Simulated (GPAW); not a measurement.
# SiO2: what the settings do to the optical spectrum, part 2 of 2

How far do the settings move the optical read-outs of SiO2?

GPAW 26.7.0; DFT, PBE, plane-wave PAW (GPAW data sets), scalar-relativistic, RPA, optical limit.

So far, electronic dielectric constant ε∞, mean over x, y and z (by symmetry where fewer were run): step 4 (dielectric function, RPA) 2.32.

### 8. Scissors of 1 eV

Input file df.py:

```python
from gpaw.response.df import DielectricFunction

df = DielectricFunction('full.gpw', frequencies={'type': 'nonlinear', 'domega0': 0.03, 'omega2': 8},
                        ecut=50,
                        eta=0.12,
                        nbands=66,
                        eshift=1,
                        txt='df.txt')
for direction in ['x', 'z']:
    df.get_dielectric_function(xc='RPA', direction=direction, filename=f'df_{direction}.csv')
```

Run with:

```bash
> OMP_NUM_THREADS=1 python df.py
```

Numbers of over 12 decimals in the logs are rounded to 6 here.

The program printed:

```text
Using integrator: PointIntegrator
NonLinearFrequencyDescriptor(from 0.000 to 48.709 eV, 462 points)
Nonperiodic BCs:  [False False False]
Using integrator: PointIntegrator
NonLinearFrequencyDescriptor(from 0.000 to 48.709 eV, 462 points)
Nonperiodic BCs:  [False False False]

Calculating chi0 body with:
    Ground state adapter containing:
    Number of spins: 1
    Number of kpoints: 180
    Number of irreducible kpoints: 55
    Number of completely occupied states: 24
    Number of partially occupied states: 24

    Linear response parametrization:
    q_c: [0.0, 0.0, 0.0]
[...]
Calculating chi0 optical extensions with:
    Ground state adapter containing:
    Number of spins: 1
    Number of kpoints: 180
    Number of irreducible kpoints: 55
    Number of completely occupied states: 24
    Number of partially occupied states: 24

    Linear response parametrization:
    Number of frequency points: 462
    Planewave cutoff: 50.0
    Number of bands: 66
    Number of planewaves: 85
    Broadening (eta): 0.12
Integrating chi0 head and wings.

Symmetries of q_c:
    Direct symmetries (Uq -> q): 2
    Indirect symmetries (TUq -> q): 2
In total 4 allowed symmetries.

55 groups of equivalent kpoints. 69.444444% reduction.

Integral kind: spectral function wings
```

It took 61 s on 1 thread of Arm Neoverse V1, shared host; peak memory 0.39 GiB.

Read-outs, printed or worked out from the files:

| Item | Value |
| --- | --- |
| electronic dielectric constant ε∞, mean over x, y and z (by symmetry where fewer were run) | 2.232 |

The runs together, line E ∥ x. The Im ε, E ∥ x by photon energy; read off at these points:

| photon energy (eV) | base run | scissors of 1 eV |
| --- | --- | --- |
| 0.00 | 0 | 0 |
| 0.50 | 9.7e-4 | 7.6e-4 |
| 1.00 | 0.00197 | 0.00153 |
| 1.50 | 0.00302 | 0.00233 |
| 2.00 | 0.00416 | 0.00319 |
| 2.50 | 0.00541 | 0.00412 |
| 3.00 | 0.00683 | 0.00514 |
| 3.50 | 0.00849 | 0.00630 |
| 4.00 | 0.0105 | 0.00765 |
| 4.50 | 0.0130 | 0.00924 |
| 5.00 | 0.0162 | 0.0112 |
| 5.50 | 0.0206 | 0.0136 |
| 6.00 | 0.0273 | 0.0168 |
| 6.50 | 0.0409 | 0.0212 |
| 7.00 | 0.0719 | 0.0279 |
| 7.50 | 0.249 | 0.0414 |
| 8.00 | 0.605 | 0.0726 |
| 8.50 | 0.689 | 0.246 |
| 9.00 | 1.29 | 0.602 |
| 9.50 | 1.95 | 0.693 |
| 10.00 | 2.72 | 1.29 |
| 10.50 | 2.95 | 1.95 |
| 11.00 | 2.37 | 2.72 |
| 11.40 | 2.03 | 3.03 |
| 11.50 | 1.95 | 2.94 |
| 12.00 | 1.81 | 2.37 |
| 12.50 | 1.90 | 1.96 |
| 13.00 | 1.89 | 1.81 |
| 13.50 | 1.87 | 1.90 |

ε∞ goes from 2.32 to 2.23, at about the same cost with the bands' step included (this step alone took 61 s, against 60 s).

The Im ε, E ∥ x (base run) has its highest peak at 10.4 eV. 

### 9. Scissors of 1.5 eV

df.py, as its differences from that of step 8:

```diff
@@ -6,3 +6,3 @@
                         nbands=66,
-                        eshift=1,
+                        eshift=1.5,
                         txt='df.txt')
```

Run with:

```bash
> OMP_NUM_THREADS=1 python df.py
```

The program printed:

```text
Using integrator: PointIntegrator
NonLinearFrequencyDescriptor(from 0.000 to 48.709 eV, 462 points)
Nonperiodic BCs:  [False False False]
Using integrator: PointIntegrator
NonLinearFrequencyDescriptor(from 0.000 to 48.709 eV, 462 points)
Nonperiodic BCs:  [False False False]

Calculating chi0 body with:
    Ground state adapter containing:
    Number of spins: 1
    Number of kpoints: 180
    Number of irreducible kpoints: 55
    Number of completely occupied states: 24
    Number of partially occupied states: 24

    Linear response parametrization:
    q_c: [0.0, 0.0, 0.0]
[...]
Calculating chi0 optical extensions with:
    Ground state adapter containing:
    Number of spins: 1
    Number of kpoints: 180
    Number of irreducible kpoints: 55
    Number of completely occupied states: 24
    Number of partially occupied states: 24

    Linear response parametrization:
    Number of frequency points: 462
    Planewave cutoff: 50.0
    Number of bands: 66
    Number of planewaves: 85
    Broadening (eta): 0.12
Integrating chi0 head and wings.

Symmetries of q_c:
    Direct symmetries (Uq -> q): 2
    Indirect symmetries (TUq -> q): 2
In total 4 allowed symmetries.

55 groups of equivalent kpoints. 69.444444% reduction.

Integral kind: spectral function wings
```

Elapsed: 58 s, on 1 thread; peak memory 0.39 GiB.

Numbers from this step:

```
electronic dielectric constant ε∞, mean over x, y and z (by symmetry where fewer were run) : 2.192
```

The runs together, line E ∥ x. Im ε, E ∥ x against photon energy; read off at these points:

| photon energy (eV) | base run | scissors of 1.5 eV |
| --- | --- | --- |
| 0.0 | 0 | 0 |
| 0.5 | 9.7e-4 | 6.7e-4 |
| 1.0 | 0.00197 | 0.00136 |
| 1.5 | 0.00302 | 0.00207 |
| 2.0 | 0.00416 | 0.00282 |
| 2.5 | 0.00541 | 0.00363 |
| 3.0 | 0.00683 | 0.00452 |
| 3.5 | 0.00849 | 0.00551 |
| 4.0 | 0.0105 | 0.00664 |
| 4.5 | 0.0130 | 0.00796 |
| 5.0 | 0.0162 | 0.00953 |
| 5.5 | 0.0206 | 0.0114 |
| 6.0 | 0.0273 | 0.0139 |
| 6.5 | 0.0409 | 0.0170 |
| 7.0 | 0.0719 | 0.0214 |
| 7.5 | 0.249 | 0.0281 |
| 8.0 | 0.605 | 0.0416 |
| 8.5 | 0.689 | 0.0727 |
| 9.0 | 1.29 | 0.244 |
| 9.5 | 1.95 | 0.609 |
| 10.0 | 2.72 | 0.696 |
| 10.5 | 2.95 | 1.29 |
| 11.0 | 2.37 | 1.96 |
| 11.5 | 1.95 | 2.72 |
| 12.0 | 1.81 | 2.95 |
| 12.5 | 1.90 | 2.37 |
| 13.0 | 1.89 | 1.96 |
| 13.5 | 1.87 | 1.81 |

ε∞ goes from 2.32 to 2.19, at about the same cost with the bands' step included (this step alone took 58 s, against 60 s).

The Im ε, E ∥ x (base run) has its highest peak at 10.4 eV. 

### 10. Cost and result

Times include the step that made the bands; memory is that of the last step alone.

Times are for 1 thread of Arm Neoverse V1, shared host. The runs compared:

| no. | run | electronic dielectric constant ε∞, mean over x, y and z (by symmetry where fewer were run) | time | memory (GiB) |
| --- | --- | --- | --- | --- |
| 1 | dielectric function, RPA | 2.321 | 9.7 min | 0.39 |
| 2 | scissors of 0.25 eV | 2.298 | 9.7 min | 0.39 |
| 3 | scissors of 0.5 eV | 2.275 | 9.7 min | 0.39 |
| 4 | scissors of 0.75 eV | 2.253 | 9.7 min | 0.39 |
| 5 | scissors of 1 eV | 2.232 | 9.7 min | 0.39 |
| 6 | scissors of 1.5 eV | 2.192 | 9.7 min | 0.39 |

### 11. What came out

| Item | Value |
| --- | --- |
| electronic dielectric constant ε∞, mean over x, y and z (by symmetry where fewer were run) (RPA) | 2.32 |

What this shows: ε∞ moves most in “scissors of 1.5 eV” (-6 %), “scissors of 1 eV” (-4 %) and “scissors of 0.75 eV” (-3 %). On the mesh the gap is 6.01 eV and the least direct gap 6.33 eV, so on this mesh the band edges lie at different points. Across the runs of step 10 the electronic dielectric constant ε∞, mean over x, y and z (by symmetry where fewer were run) runs from 2.19 (scissors of 1.5 eV) to 2.32 (dielectric function, RPA). Excitons and phonon-assisted transitions are missing; PBE gaps are as a rule too small, which pulls the onset down and ε∞ up. In this version of GPAW the matrix elements of the optical limit are incomplete, which can lower ε − 1 by up to a tenth where first-row anions or d states rule, and shift it by more in d metals. In the base run the sum runs over mesh points 0.25 Å⁻¹ apart with no interpolation, so peaks are partly noise of the mesh and static values carry its error.

[Machine, clock and banner lines and Python warnings are left out of the logs.]

[Logs are printed without paths, hosts, clocks, repeated set-up lines and the standing remarks that a program may print on its own settings, such as how far it seeks lower states.]

[Hosts, paths, dates, database ids (printed as entryN), source tags and the programs' standing remarks are cut or masked in the printed files.]
